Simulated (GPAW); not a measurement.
# Core-hole calculation of the Rh L₃ edge in CaRhO3 (Cmcm), part 2 of 3

Aim: the near-edge shape at the Rh L₃ edge of CaRhO3 (Cmcm), and what the core hole does to it.

GPAW 26.7.0; X-ray absorption from dipole matrix elements to empty bands, plane-wave PAW LDA.

So far. Step 2 (The field without a hole): The mesh shows no gap, so the system is treated as a metal and the core electron is put at the Fermi level (neutral cell). Step 3 (Spectrum without a core hole, Rh atom 1): Main maxima below 30 eV (height): 2.4 eV (5.01), 15.2 eV (0.54) and 27.8 eV (0.69). At an L edge the dipole rule selects empty d (and weakly s) states on the absorber, and the strong line at the onset measures the empty part of its d band.

## (4) Reference energy of the supercell

Level of this step: plane-wave PAW DFT, LDA, self-consistent field (GPAW).

The photon energy needs a difference of total energies, so the cell and mesh of the coming hole run are first run without a hole.

The input, scf.py:

```python
import numpy as np
from ase import Atoms
from ase.parallel import parprint, paropen
from gpaw import GPAW, PW, FermiDirac, Mixer, MixerDif, setup_paths
from gpaw.test import gen
setup_paths.insert(0, '.')
gen('Rh', name='nch2p', xcname='LDA', corehole=(2, 1, 0), write_xml=True)
from gpaw.mpi import world
world.barrier()

atoms = Atoms('Rh6Ca6O18',
    cell=[[4.66971273, 4.90096094, 0],
     [-4.66971273, 4.90096094, 0],
     [0, 0, 7.29758608]],
    scaled_positions=[[0, 0, 0.5],
     [0.33333333, 0.66666667, 0.5],
     [0.66666667, 0.33333333, 0.5],
     [0, 0, 0],
     [0.33333333, 0.66666667, 0],
     [0.66666667, 0.33333333, 0],
     [0.4165037, 0.08317036, 0.25],
     [0.74983703, 0.74983703, 0.25],
     [0.08317036, 0.4165037, 0.25],
     [0.91682964, 0.5834963, 0.75],
     [0.25016297, 0.25016297, 0.75],
     [0.5834963, 0.91682964, 0.75],
     [0.040078, 0.70674466, 0.44780441],
     [0.37341133, 0.37341133, 0.44780441],
     [0.70674466, 0.040078, 0.44780441],
     [0.29325534, 0.959922, 0.55219559],
     [0.62658867, 0.62658867, 0.55219559],
     [0.959922, 0.29325534, 0.55219559],
     [0.040078, 0.70674466, 0.05219559],
     [0.37341133, 0.37341133, 0.05219559],
     [0.70674466, 0.040078, 0.05219559],
     [0.29325534, 0.959922, 0.94780441],
     [0.62658867, 0.62658867, 0.94780441],
     [0.959922, 0.29325534, 0.94780441],
     [0.74217562, 0.40884228, 0.25],
     [0.07550895, 0.07550895, 0.25],
     [0.40884228, 0.74217562, 0.25],
     [0.59115772, 0.25782438, 0.75],
     [0.92449105, 0.92449105, 0.75],
     [0.25782438, 0.59115772, 0.75]],
    pbc=True)
atoms.calc = calc = GPAW(legacy_gpaw=True, mode=PW(500), xc='LDA', setups={0: 'nch2p'},
    kpts={'size': (4, 4, 4), 'gamma': True}, occupations=FermiDirac(0.1),
    charge=0, mixer=Mixer(0.1, 5, 50), maxiter=150,
    convergence={'density': 0.0001}, txt='scf.txt')
energy = atoms.get_potential_energy() + calc.get_reference_energy()
ef = calc.get_fermi_level()
out = dict(energy=energy, fermi=ef, forces=atoms.get_forces().tolist())
parprint(f'all-electron energy {energy:.4f} eV, Fermi level {ef:.4f} eV')
ev = np.array([[calc.get_eigenvalues(k, s) for k in range(len(calc.get_ibz_k_points()))] for s in range(calc.get_number_of_spins())])
out['homo'], out['lumo'], out['counts'] = ev[ev < ef].max(), ev[ev > ef].min(), sorted(set((ev < ef).sum((0, 2)).tolist()))
out['filled'] = (ev[:, 0] < ef).sum(1).tolist()
import json
with paropen('out.json', 'w') as f:
    json.dump(out, f)
```

The run is started by

```console
$ OMP_NUM_THREADS=1 mpirun -n 4 gpaw python scf.py
```

Numbers of over 12 decimals in the logs are rounded to 6 here.

Log:

```text
Input parameters:
  convergence: {density: 0.0001}
  kpts: {gamma: True,
         size: (4, 4, 4)}
  maxiter: 150
  mixer: {backend: pulay,
          beta: 0.1,
          method: separate,
          nmaxold: 5,
          weight: 50}
  mode: {ecut: 500.0,
         name: pw}
  occupations: {fixmagmom: False,
                name: fermi-dirac,
                width: 0.1}
  setups: {0: nch2p}

Initialize ...

[...]
*s    :     0.831624
4p(6) :    -1.857314     0.120652
5p(0) :    -0.035593     0.998302
4d(8) :    -0.225910     0.506540
*d    :     0.774090
--------------------------------

Diagonalizing with gridspacing h=0.050

state   all-electron     PAW
-------------------------------
5s:      -0.168376    -0.168508
4p:      -1.857314    -1.857524
4d:      -0.225910    -0.226752
*f:                    0.069742
-------------------------------
all-electron energy -927575.6020 eV, Fermi level 6.8465 eV
[key lines of the parts left out:]
Converged after 23 iterations.
Dipole moment: (0.000000, -0.000000, -0.000000) |e|*Ang
Free energy:   -220.363932
Fermi level: 6.84649
```

Wall time 7 min (4 MPI ranks of Arm Neoverse V2, shared host); peak memory 0.66 GiB; 28 min of CPU time.

Reference energy: -927575.602 eV with the cores included.

## (5) Spectrum with XCH, Rh atom 1

The holes are 6.8 Å apart. In GPAW the data set carries the hole's charge, so charge=0 means a charged cell and charge=-1 a neutral one. The excited electron is kept in the cell, where it fills the lowest empty states and screens the hole. After the field has converged, empty bands are computed with the density fixed and the dipole matrix elements are summed.

The input, xas.py:

```python
import numpy as np
from ase import Atoms
from ase.parallel import parprint, paropen
from gpaw import GPAW, PW, FermiDirac, Mixer, MixerDif, setup_paths
from gpaw.test import gen
setup_paths.insert(0, '.')
gen('Rh', name='fch2p', xcname='LDA', corehole=(2, 1, 1), write_xml=True)
from gpaw.mpi import world
world.barrier()

atoms = Atoms('Rh6Ca6O18',
    cell=[[4.66971273, 4.90096094, 0],
     [-4.66971273, 4.90096094, 0],
     [0, 0, 7.29758608]],
    scaled_positions=[[0, 0, 0.5],
     [0.33333333, 0.66666667, 0.5],
     [0.66666667, 0.33333333, 0.5],
     [0, 0, 0],
     [0.33333333, 0.66666667, 0],
     [0.66666667, 0.33333333, 0],
     [0.4165037, 0.08317036, 0.25],
     [0.74983703, 0.74983703, 0.25],
     [0.08317036, 0.4165037, 0.25],
     [0.91682964, 0.5834963, 0.75],
     [0.25016297, 0.25016297, 0.75],
     [0.5834963, 0.91682964, 0.75],
     [0.040078, 0.70674466, 0.44780441],
     [0.37341133, 0.37341133, 0.44780441],
     [0.70674466, 0.040078, 0.44780441],
     [0.29325534, 0.959922, 0.55219559],
     [0.62658867, 0.62658867, 0.55219559],
     [0.959922, 0.29325534, 0.55219559],
     [0.040078, 0.70674466, 0.05219559],
     [0.37341133, 0.37341133, 0.05219559],
     [0.70674466, 0.040078, 0.05219559],
     [0.29325534, 0.959922, 0.94780441],
     [0.62658867, 0.62658867, 0.94780441],
     [0.959922, 0.29325534, 0.94780441],
     [0.74217562, 0.40884228, 0.25],
     [0.07550895, 0.07550895, 0.25],
     [0.40884228, 0.74217562, 0.25],
     [0.59115772, 0.25782438, 0.75],
     [0.92449105, 0.92449105, 0.75],
     [0.25782438, 0.59115772, 0.75]],
    pbc=True)
atoms.calc = calc = GPAW(legacy_gpaw=True, mode=PW(500), xc='LDA', setups={0: 'fch2p'},
    kpts={'size': (4, 4, 4), 'gamma': True}, occupations=FermiDirac(0.1),
    charge=-1, mixer=Mixer(0.1, 5, 50), maxiter=150,
    convergence={'density': 0.0001}, txt='scf.txt')
energy = atoms.get_potential_energy() + calc.get_reference_energy()
ef = calc.get_fermi_level()
out = dict(energy=energy, fermi=ef, forces=atoms.get_forces().tolist())
parprint(f'all-electron energy {energy:.4f} eV, Fermi level {ef:.4f} eV')
ev = np.array([[calc.get_eigenvalues(k, s) for k in range(len(calc.get_ibz_k_points()))] for s in range(calc.get_number_of_spins())])
out['homo'], out['lumo'], out['counts'] = ev[ev < ef].max(), ev[ev > ef].min(), sorted(set((ev < ef).sum((0, 2)).tolist()))
out['filled'] = (ev[:, 0] < ef).sum(1).tolist()

from ase.units import Ha
from gpaw.xas import dipole_matrix_elements
nb = int(calc.get_number_of_electrons() / 2) + 231
top, nb = nb, nb + 8 + nb // 12
nscf = calc.fixed_density(kpts={'size': (4, 4, 4), 'gamma': True}, nbands=nb,
    convergence={'bands': top, 'eigenstates': 1e-5}, maxiter=60, txt='nscf.txt')
cell = atoms.cell.array
ops = [cell.T @ U.T @ np.linalg.inv(cell.T) for U in nscf.wfs.kd.symmetry.op_scc]
E = np.arange(-6, 34, 0.1)
fwhm = np.interp(E, [4, 25], [2.13, 3.5])
Y, X, zero, highest = 0, 0, 1e9, 1e9
for spin in range(nscf.get_number_of_spins()):
    wfs = nscf.wfs
    A = dipole_matrix_elements(wfs.setups[0])
    eps = np.zeros((wfs.kd.nibzkpts, nb))
    d = np.zeros((3, A.shape[1], wfs.kd.nibzkpts, nb), complex)
    for kpt in wfs.kpt_u:
        if kpt.s == spin and 0 in kpt.P_ani:
            eps[kpt.k] = kpt.eps_n * Ha
            d[:, :, kpt.k] = (kpt.weight * wfs.nspins / 2) ** 0.5 * np.inner(A, kpt.P_ani[0])
    world.sum(eps)
    world.sum(d)
    T = np.einsum('amkn,bmkn->abkn', d, d.conj()).real
    T = sum(np.einsum('ai,ijkn,bj->abkn', R, T, R) for R in ops) / len(ops)
    empty = eps > ef
    zero, highest = min(zero, eps[empty].min()), min(highest, eps[:, top - 1].min())
    lines = [(eps, T, empty)] if spin == 0 else lines + [(eps, T, empty)]
for eps, T, empty in lines:
    f = np.einsum('aakn->akn', T).reshape(3, -1)
    x = eps.ravel() - zero
    w = np.interp(x, E, fwhm) / 2.35482
    g = np.exp(-0.5 * ((E[:, None] - x) / w) ** 2) / (w * (2 * np.pi) ** 0.5)
    Y = Y + (f * empty.ravel()) @ g.T
    X = X + (f * ~empty.ravel()) @ g.T
out.update(E=E.round(2).tolist(), xas=Y.tolist(), xes=X.tolist(), zero=zero, valid=highest - zero, nk=len(eps), nb=nb)
for i in range(0, len(E), 10):
    parprint(f'{E[i]:7.2f}', *(f'{v:10.3e}' for v in Y[:, i]))
import json
with paropen('out.json', 'w') as f:
    json.dump(out, f)
```

The run is started by

```console
$ OMP_NUM_THREADS=1 mpirun -n 4 gpaw python xas.py
```

Log:

```text
Input parameters:
  charge: -1
  convergence: {density: 0.0001}
  kpts: {gamma: True,
         size: (4, 4, 4)}
  maxiter: 150
  mixer: {backend: pulay,
          beta: 0.1,
          method: separate,
          nmaxold: 5,
          weight: 50}
  mode: {ecut: 500.0,
         name: pw}
  occupations: {fixmagmom: False,
                name: fermi-dirac,
                width: 0.1}
  setups: {0: fch2p}

Initialize ...

[... PAW data sets ...]

Reference energy: -924306.554786  # eV

Spin-paired calculation

[... convergence settings ...]
Symmetries present (total): 4
  [... symmetry matrices ...]

64 k-points: 4 x 4 x 4 Monkhorst-Pack grid + [1/8,1/8,1/8]
24 k-points in the irreducible part of the Brillouin zone
       k-points in crystal coordinates                weights
   0:     0.00000000    0.00000000    0.00000000          1/64
   1:     0.00000000    0.00000000    0.25000000          2/64
   2:     0.00000000    0.00000000    0.50000000          1/64
   3:     0.25000000   -0.25000000    0.00000000          2/64
   4:     0.25000000   -0.25000000    0.25000000          4/64
   5:     0.25000000   -0.25000000    0.50000000          2/64
   6:     0.25000000    0.00000000   -0.25000000          4/64
   7:     0.25000000    0.00000000    0.00000000          4/64
   8:     0.25000000    0.00000000    0.25000000          4/64
   9:     0.25000000    0.00000000    0.50000000          4/64
          ...
  23:     0.50000000    0.50000000    0.50000000          1/64

Wave functions: Plane wave expansion
  Cutoff energy: 500.000 eV
  Number of coefficients (min, max): 8460, 8501
  Pulay-stress correction: 0.000000 eV/Ang^3 (de/decut=0.000000)
  Using FFTW library
  Wavefunction extrapolation:
    Improved wavefunction reuse through dual PAW basis

Occupation numbers: Fermi-Dirac:
  width: 0.1000  # eV

Eigensolver
   Davidson(niter=2)

Densities:
  Coarse grid: 35*35*40 grid
  Fine grid: 70*70*80 grid
  Total Charge: 0.000000

Density mixing:
  Method: separate
  Backend: pulay
  Linear mixing parameter: 0.1
  old densities: 5
  Width of damping distribution: 1.1
  Damping of long wavelength oscillations: 50

[... Hamiltonian set-up ...]
Number of atoms: 30
Number of atomic orbitals: 174
Number of bands in calculation: 160
Number of valence electrons: 259
Bands to converge: occupied

... initialized

Initializing position-dependent things.

Density initialized from atomic densities
Creating initial wave functions:
  160 bands from LCAO basis set

           O      O O     O
               Ca      Ca

             O       O
           O    CaO       O
              Rh      Rh
         O       O Ca    O
              O       O
               Rh
            CaRh    CaRh
         O     O O       O

               Rh

Atomic positions and initial magnetic moments

Positions:
   0 Rh     0.000000    0.000000    3.648793    ( 0.0000,  0.0000,  0.0000)
   1 Rh    -1.556571    4.900961    3.648793    ( 0.0000,  0.0000,  0.0000)
   2 Rh     1.556571    4.900961    3.648793    ( 0.0000,  0.0000,  0.0000)
   3 Rh     0.000000    0.000000    0.000000    ( 0.0000,  0.0000,  0.0000)
   4 Rh    -1.556571    4.900961    0.000000    ( 0.0000,  0.0000,  0.0000)
   5 Rh     1.556571    4.900961    0.000000    ( 0.0000,  0.0000,  0.0000)
   6 Ca     1.556571    2.448883    1.824397    ( 0.0000,  0.0000,  0.0000)
[...]
27 O      1.556571    4.160828    5.473190    ( 0.0000,  0.0000,  0.0000)
  28 O      0.000000    9.061789    5.473190    ( 0.0000,  0.0000,  0.0000)
  29 O     -1.556571    4.160828    5.473190    ( 0.0000,  0.0000,  0.0000)

Unit cell:
           periodic     x           y           z      points  spacing
  1. axis:    yes    4.669713    4.900961    0.000000    35     0.1932
  2. axis:    yes   -4.669713    4.900961    0.000000    35     0.1932
  3. axis:    yes    0.000000    0.000000    7.297586    40     0.1824

  Lengths:   6.769463   6.769463   7.297586
  Angles:   90.000000  90.000000  87.231758

Effective grid spacing dv^(1/3) = 0.1896

iter:   1  -282.121520
iter:   2  -249.221175   -0.41  -1.04
iter:   3  -236.705707   -0.85  -1.19
iter:   4  -231.914765   -1.37  -1.36
iter:   5  -230.352878   -2.12  -1.47
iter:   6  -230.920951   -2.29  -1.54
iter:   7  -229.927432   -2.39  -1.55
iter:   8  -229.166802   -2.33  -1.64
iter:   9  -228.928616   -3.33  -2.16
iter:  10  -228.889900   -3.72  -2.44
iter:  11  -228.882407c  -4.30  -2.61
iter:  12  -228.879437c  -4.19  -2.70
iter:  13  -228.875210c  -4.66  -2.95
iter:  14  -228.875070c  -5.16  -3.18
iter:  15  -228.874940c  -6.20  -3.46
iter:  16  -228.874909c  -5.59  -3.56
iter:  17  -228.874844c  -6.21  -3.85
iter:  18  -228.874852c  -6.60  -4.00
iter:  19  -228.874879c  -7.48c -4.26c

Converged after 19 iterations.

Dipole moment: (0.000000, -0.000000, -0.000000) |e|*Ang

Energy contributions relative to reference atoms: (reference = -924306.554786)

Kinetic:        +91.133684
Potential:      -90.870293
External:        +0.000000
XC:            -222.513711
Entropy (-ST):   -0.639810
Local:           -6.304654
SIC:             +0.000000
--------------------------
Free energy:   -229.194785
Extrapolated:  -228.874879

Showing only first 2 kpts
 Kpt  Band  Eigenvalues  Occupancy
  0   127      6.52218    1.87527
  0   128      6.67602    1.52699
  0   129      6.86726    0.64580
  0   130      7.04343    0.15142

  1   127      6.66310    1.57206
  1   128      6.75690    1.17962
  1   129      6.76099    1.15977
[...]
Fermi level: 6.79322

No gap
No difference between direct/indirect transitions

Forces in eV/Ang:
  0 Rh    0.00000    0.00000    0.00000
  1 Rh    0.13665    0.00000    0.00000
  2 Rh   -0.13665    0.00000    0.00000
  3 Rh    0.00000    0.00000    0.00000
  4 Rh    0.00663    0.00000    0.00000
  5 Rh   -0.00663    0.00000    0.00000
  6 Ca   -0.04590   -0.05086   -0.03657
[...]
27 O     0.02342    0.20076   -0.06879
 28 O     0.00000   -0.37362    0.74077
 29 O    -0.02342    0.20076   -0.06879
Scalar-relativistic atomic LDA calculation for Rh (Rhodium, Z=45)
Core hole in 2p state (2p occupation: 5.0)
750 radial gridpoints.
|------------------------------------------------|
|------------------------------------------------|
[... the atom generator's iteration count ...]

Energy contributions:
-------------------------
Kinetic:    +4829.239811
XC:          -129.207039
Potential:  -9365.729740
-------------------------
Total:      -4665.696968

state      eigenvalue         ekin         rmax
-----------------------------------------------
1s^2.0 :  -851.346455  1072.340614        0.021
2s^2.0 :  -126.463466   222.705044        0.119
2p^5.0 :  -114.348975   213.559056        0.095
3s^2.0 :   -23.369923    61.924213        0.347
3p^6.0 :   -19.267692    57.849813        0.339
3d^10.0:   -12.655616    52.867088        0.282
4s^2.0 :    -3.613798    15.570894        0.860
4p^6.0 :    -2.410246    12.987048        0.913
4d^8.0 :    -0.678612     7.590810        1.071
5s^1.0 :    -0.461536     1.944474        2.392
5p^0.0 :    -0.271405     1.182496        2.971
-----------------------------------------------
(units: Bohr and Hartree)

Generating PAW setup
Kinetic energy of the core from tauc = 4796.932611663529
Cutoffs:
rc(s)=2.400
rc(p)=2.610
rc(d)=2.350
rc(vbar)=2.390
rc(comp)=2.290
rc(nct)=2.610

Kinetic energy of the core states: 4688.646565
Charge: 1.0
Core electrons: 29.0
Valence electrons: 15.0
Pseudo-core charge: 0.067143
Shape function alpha=1.907
Pseudo-electron charge 4.859126
state    eigenvalue         norm
--------------------------------
5s(1) :    -0.461536     1.051040
*s    :     0.538464
4p(6) :    -2.410246     0.093440
5p(0) :    -0.271405     1.009516
4d(8) :    -0.678612     0.397538
*d    :     0.321388
--------------------------------

Diagonalizing with gridspacing h=0.050

state   all-electron     PAW
-------------------------------
5s:      -0.461536    -0.461784
4p:      -2.410246    -2.410403
4d:      -0.678612    -0.679454
*f:                   -0.022353
-------------------------------
all-electron energy -924535.4297 eV, Fermi level 6.7932 eV
[...]
31.00  4.155e-06  3.701e-06  3.607e-06
  32.00  3.876e-06  3.623e-06  3.562e-06
  33.00  3.709e-06  3.698e-06  3.677e-06
```

Elapsed: 18 min, on 4 MPI ranks; peak memory 1.2 GiB; 73 min of CPU time.

The Rh L₃ spectrum, Rh atom 1, excited-electron core hole (neutral cell) (energy from the lowest empty level; intensity scaled to a mean of 1 over the first 20 eV; polarised curves are means over the symmetry-equivalent atoms):

```
E (eV)  isotropic  ε ∥ x  ε ∥ y  ε ∥ z
  -2.0       0.02   0.03   0.02   0.01
  -1.5       0.11   0.15   0.12   0.06
  -1.0       0.40   0.53   0.45   0.21
  -0.5       1.16   1.50   1.30   0.67
   0.0       2.54   3.17   2.79   1.66
   0.5       4.32   5.14   4.56   3.24
   1.0       5.64   6.39   5.69   4.85
   1.5       5.66   6.04   5.40   5.53
   2.0       4.52   4.50   4.08   4.97
   2.5       2.98   2.74   2.56   3.63
   3.0       1.76   1.47   1.47   2.34
   3.5       1.02   0.77   0.85   1.44
   4.0       0.58   0.41   0.48   0.83
   4.5       0.33   0.25   0.29   0.47
   5.0       0.23   0.19   0.21   0.29
   5.5       0.23   0.20   0.23   0.26
   6.0       0.27   0.23   0.30   0.29
   6.5       0.32   0.26   0.36   0.33
   7.0       0.33   0.27   0.38   0.34
   7.5       0.29   0.25   0.34   0.29
   8.0       0.24   0.20   0.28   0.23
   8.5       0.18   0.15   0.22   0.17
   9.0       0.14   0.12   0.18   0.13
   9.5       0.13   0.10   0.17   0.11
  10.0       0.13   0.09   0.18   0.12
  10.5       0.15   0.10   0.22   0.14
  11.0       0.19   0.12   0.27   0.17
  11.5       0.24   0.16   0.34   0.22
  12.0       0.30   0.22   0.42   0.27
  12.5       0.38   0.30   0.51   0.33
  13.0       0.46   0.38   0.59   0.40
  13.5       0.53   0.47   0.66   0.47
  14.0       0.60   0.56   0.70   0.54
  14.5       0.64   0.62   0.71   0.59
  15.0       0.66   0.66   0.69   0.63
  15.5       0.66   0.67   0.65   0.64
  16.0       0.63   0.66   0.60   0.64
  16.5       0.59   0.62   0.55   0.61
  17.0       0.55   0.58   0.50   0.59
  17.5       0.53   0.54   0.47   0.57
  18.0       0.51   0.51   0.46   0.57
  18.5       0.52   0.51   0.46   0.58
  19.0       0.53   0.52   0.49   0.59
  19.5       0.56   0.54   0.53   0.61
  20.0       0.59   0.57   0.57   0.62
  20.5       0.61   0.59   0.62   0.63
  21.0       0.63   0.61   0.66   0.62
  21.5       0.64   0.62   0.69   0.60
  22.0       0.64   0.62   0.71   0.58
  22.5       0.63   0.62   0.71   0.56
  23.0       0.62   0.61   0.71   0.55
  23.5       0.62   0.61   0.70   0.55
  24.0       0.63   0.61   0.70   0.57
  24.5       0.65   0.63   0.70   0.61
  25.0       0.68   0.66   0.71   0.66
  25.5       0.71   0.71   0.72   0.71
  26.0       0.75   0.76   0.72   0.76
  26.5       0.78   0.81   0.72   0.80
  27.0       0.80   0.85   0.72   0.83
  27.5       0.80   0.87   0.70   0.83
  28.0       0.79   0.87   0.69   0.81
  28.5       0.76   0.85   0.66   0.77
  29.0       0.73   0.82   0.64   0.72
  29.5       0.69   0.78   0.62   0.66
  30.0       0.65   0.73   0.61   0.62
  30.5       0.62   0.69   0.59   0.59
  31.0       0.60   0.65   0.58   0.57
  31.5       0.59   0.63   0.57   0.56
  32.0       0.58   0.61   0.57   0.56
```

Main maxima below 30 eV (height): 1.2 eV (5.83), 15.2 eV (0.66) and 27.4 eV (0.80). 

(Continued in part 3 of 3.)

[Banner, clock and machine lines of the logs are left out without a mark of their own.]

[Logs are printed without paths, hosts, clocks, repeated set-up lines and the standing remarks that a program may print on its own settings, such as how far it seeks lower states.]

[Hosts, paths, dates, database ids (printed as entryN), source tags and the programs' standing remarks are cut or masked in the printed files.]

[Lists of maxima count a maximum above −3 eV only where it reaches 4 % of the highest in the window and stands out from its surroundings by 2 % of it (1.5 % where it reaches 55 %); shoulders and weaker maxima are passed over, and of the rest the first, up to two pre-edge ones and the few strongest are named.]
